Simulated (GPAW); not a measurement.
# MoSe2 (P6_3/mmc): one start, several treatments of the self-energy

How much does the gap of MoSe2 (P6_3/mmc) depend on the approximation to the self-energy?

Main program and level: GPAW 26.7.0; PBE and many-body steps on it, plane waves.

This is a report of a sequence of runs, with most program output left out.

The database entry behind the starting cell has ideal inner coordinates that were not refined, so it need not match the best structure at ambient conditions.

### Step 1. The starting structure

It takes space group P6_3/mmc (No. 194, hexagonal). The conventional cell has a = 3.288 Å, b = 3.288 Å, c = 12.900 Å, α = 90.00°, β = 90.00°, γ = 120.00°. Mo has 6 Se at 2.49 Å nearest. Nearest to Se lie 3 Mo at 2.49 Å. Farther neighbours and most contacts between anions are not listed.

Coordinates:

```
Mo Se
1.0
     3.28800    0.00000    0.00000
    -1.64400    2.84749    0.00000
     0.00000    0.00000   12.90000
Mo Se
2 4
Direct
  0.33333 0.66667 0.25000
  0.66667 0.33333 0.75000
  0.33333 0.66667 0.62500
  0.66667 0.33333 0.12500
  0.33333 0.66667 0.87500
  0.66667 0.33333 0.37500
```

The cell and positions come from the Crystallography Open Database and are kept as given unless a step says otherwise.

### Step 2. Empty states on the mesh, 6×6×1 mesh, 284 bands

This step: GPAW 26.7.0; DFT, PBE, plane waves, PAW.

The sums over transitions need many empty states on a uniform mesh; this step solves for them.

run.py reads:

```python
import json
import numpy as np
from gpaw.mpi import world
from gpaw import GPAW

calc = GPAW('gs.gpw').fixed_density(kpts={'size': (6, 6, 1), 'gamma': True},
    parallel={'domain': 1, 'band': 1},
    txt='nscf.txt')
calc.diagonalize_full_hamiltonian(nbands=284)
calc.write('full.gpw', mode='all')
res = {}
kpts = calc.get_ibz_k_points()
res['kpts'] = kpts
res['eigenvalues'] = [calc.get_eigenvalues(kpt=k) for k in range(len(kpts))]
res['n_electrons'] = calc.get_number_of_electrons()

if world.rank == 0:
    with open('result.json', 'w') as f:
        json.dump(res, f, default=lambda x: x.tolist())
```

Started as:

```console
mpirun -n 7 gpaw python run.py
```

Run time: 20 s. Hardware: 7 MPI ranks of AMD EPYC 7B13 (Zen 3), shared host; peak memory 4.3 GiB; 2.2 min of CPU time.

This step gave:

```
gap                                                           : 0.8685 eV
k of the valence top                                          : 0, 0, 0
k of the conduction bottom                                    : 0.3333, 0.3333, 0
least direct gap                                              : 1.361 eV
k points computed                                             : 7
lowest point of the top converged band, above the valence top : 83.8958 eV
```

On this mesh the gap is 0.869 eV.

### Step 3. G0W0, Godby-Needs plasmon pole

Now the one-shot GW correction: screening in the RPA, then the self-energy of the levels asked for.

This step: G0W0 with a vertex from the rALDA kernel on PBE, plane waves, PAW.

run.py reads:

```python
import json
import numpy as np
from gpaw.mpi import world
from gpaw.response.g0w0 import G0W0

gw = G0W0('full.gpw',
    filename='gw',
    kpts=[0, 4],
    bands=(24, 28),
    ecut=100,
    nbands=274,
    integrate_gamma='WS',
    ppa=True,
    xc='rALDA',
    fxc_mode=None,
    fxc_modes=['GWP', 'GWS', 'GWG'],
    do_GW_too=True)
gw.calculate()
res = {mode: {k: v for k, v in r.items() if k != 'sigma_eskwn'}
       for mode, r in gw.all_results.items()}

if world.rank == 0:
    with open('result.json', 'w') as f:
        json.dump(res, f, default=lambda x: x.tolist())
```

Started as:

```console
mpirun -n 8 gpaw python run.py
```

Wall time 12 min (8 MPI ranks); peak memory 17 GiB; 1.6 h of CPU time.

This step gave:

```
gap with the vertex in the polarisability    : 1.426 eV
gap with the vertex in the self-energy       : 1.427 eV
gap with the vertex in both                  : 1.400 eV
G0W0 gap on the points computed              : 1.449 eV
least direct G0W0 gap on the computed points : 1.881 eV
Z at the valence top                         : 0.7790
Z at the conduction bottom                   : 0.7736
starting gap on the mesh                     : 0.8685 eV
k of the valence top                         : 0, 0, 0
k of the conduction bottom                   : 0.3333, 0.3333, 0
```

The gap on the mesh goes from 0.87 eV to 1.45 eV, a correction of +0.58 eV.

### Step 4. G0W0 with rALDA vertex

run.py: that of step 3 with these lines changed.

```diff
@@ -9,4 +9,4 @@
     bands=(24, 28),
-    ecut=100,
-    nbands=274,
+    ecut=60,
+    nbands=127,
     integrate_gamma='WS',
@@ -14,5 +14,3 @@
     xc='rALDA',
-    fxc_mode=None,
-    fxc_modes=['GWP', 'GWS', 'GWG'],
-    do_GW_too=True)
+    fxc_mode='GWG')
 gw.calculate()
```

Started as:

```console
mpirun -n 8 gpaw python run.py
```

The job ended after 1.7 min (8 MPI ranks; peak memory 8.1 GiB; 14 min of CPU time).

Numbers from this step:

* quasiparticle gap on the points computed: 1.384 eV
* least direct quasiparticle gap on the computed points: 1.840 eV
* Z at the valence top: 0.7860
* Z at the conduction bottom: 0.7803
* starting gap on the mesh: 0.8685 eV
* k of the valence top: 0, 0, 0
* k of the conduction bottom: 0.3333, 0.3333, 0

Against G0W0 in GPAW (6×6×1 mesh, 274 bands, screening to 100 eV, Godby-Needs plasmon pole), the gap moves by −0.065 eV.

### Step 5. The runs together

Times are wall times on 8 MPI ranks of AMD EPYC 7B13 (Zen 3), shared host, good to a factor of about two.

| run | mesh | bands | screening cutoff (eV) | DFT gap (eV) | gap on the mesh (eV) | direct (eV) | time |
| --- | --- | --- | --- | --- | --- | --- | --- |
| G0W0, Godby-Needs plasmon pole | 6×6×1 | 274 | 100 | 0.869 | 1.449 | 1.881 | 12 min |
| G0W0 with rALDA vertex | 6×6×1 | 127 | 60 | 0.869 | 1.384 | 1.840 | 1.7 min |

### Step 6. Summary of results

- G0W0, Godby-Needs plasmon pole: 1.449 eV
- G0W0 with rALDA vertex: 1.384 eV
- known limits: not at the basis limit; no spin-orbit coupling; coarse k mesh

**Reading.** G0W0 with rALDA vertex: −0.065 eV against G0W0, Godby-Needs plasmon pole, at other bands or cutoff, so not like for like. With the rALDA kernel as a vertex the gap is 1.43 eV (in the polarisability), 1.43 eV (in the self-energy) and 1.40 eV (in both), against 1.45 eV without. Bands and cutoff are finite, so the gap is not at the basis limit. The miss can reach some tenths of an eV and take either sign; the mesh is an error of its own. These stock PAW sets were not made for GW; the filled d or f shell of Se lies in the frozen core, which bears on start and correction. In the G0W0 runs levels were corrected at 2 k points alone, so a gap called «on the mesh» is the least over those, and an edge elsewhere would be missed. The 6×6×1 mesh is coarse for this cell, which bears on the long-range parts of exchange and screening. The many-body steps are scalar-relativistic: spin-orbit coupling is not in them.

[Paths, hosts, dates, memory and timing lines, banners, echoed tables and standing remarks are left out of the program output.]

[Logs are printed without paths, hosts, clocks, repeated set-up lines and the standing remarks that a program may print on its own settings, such as how far it seeks lower states.]

[Runs of the session that timed out or met a known fault of the program may be left out.]

[Hosts, paths, dates, database ids (printed as entryN), source tags and the programs' standing remarks are cut or masked in the printed files.]
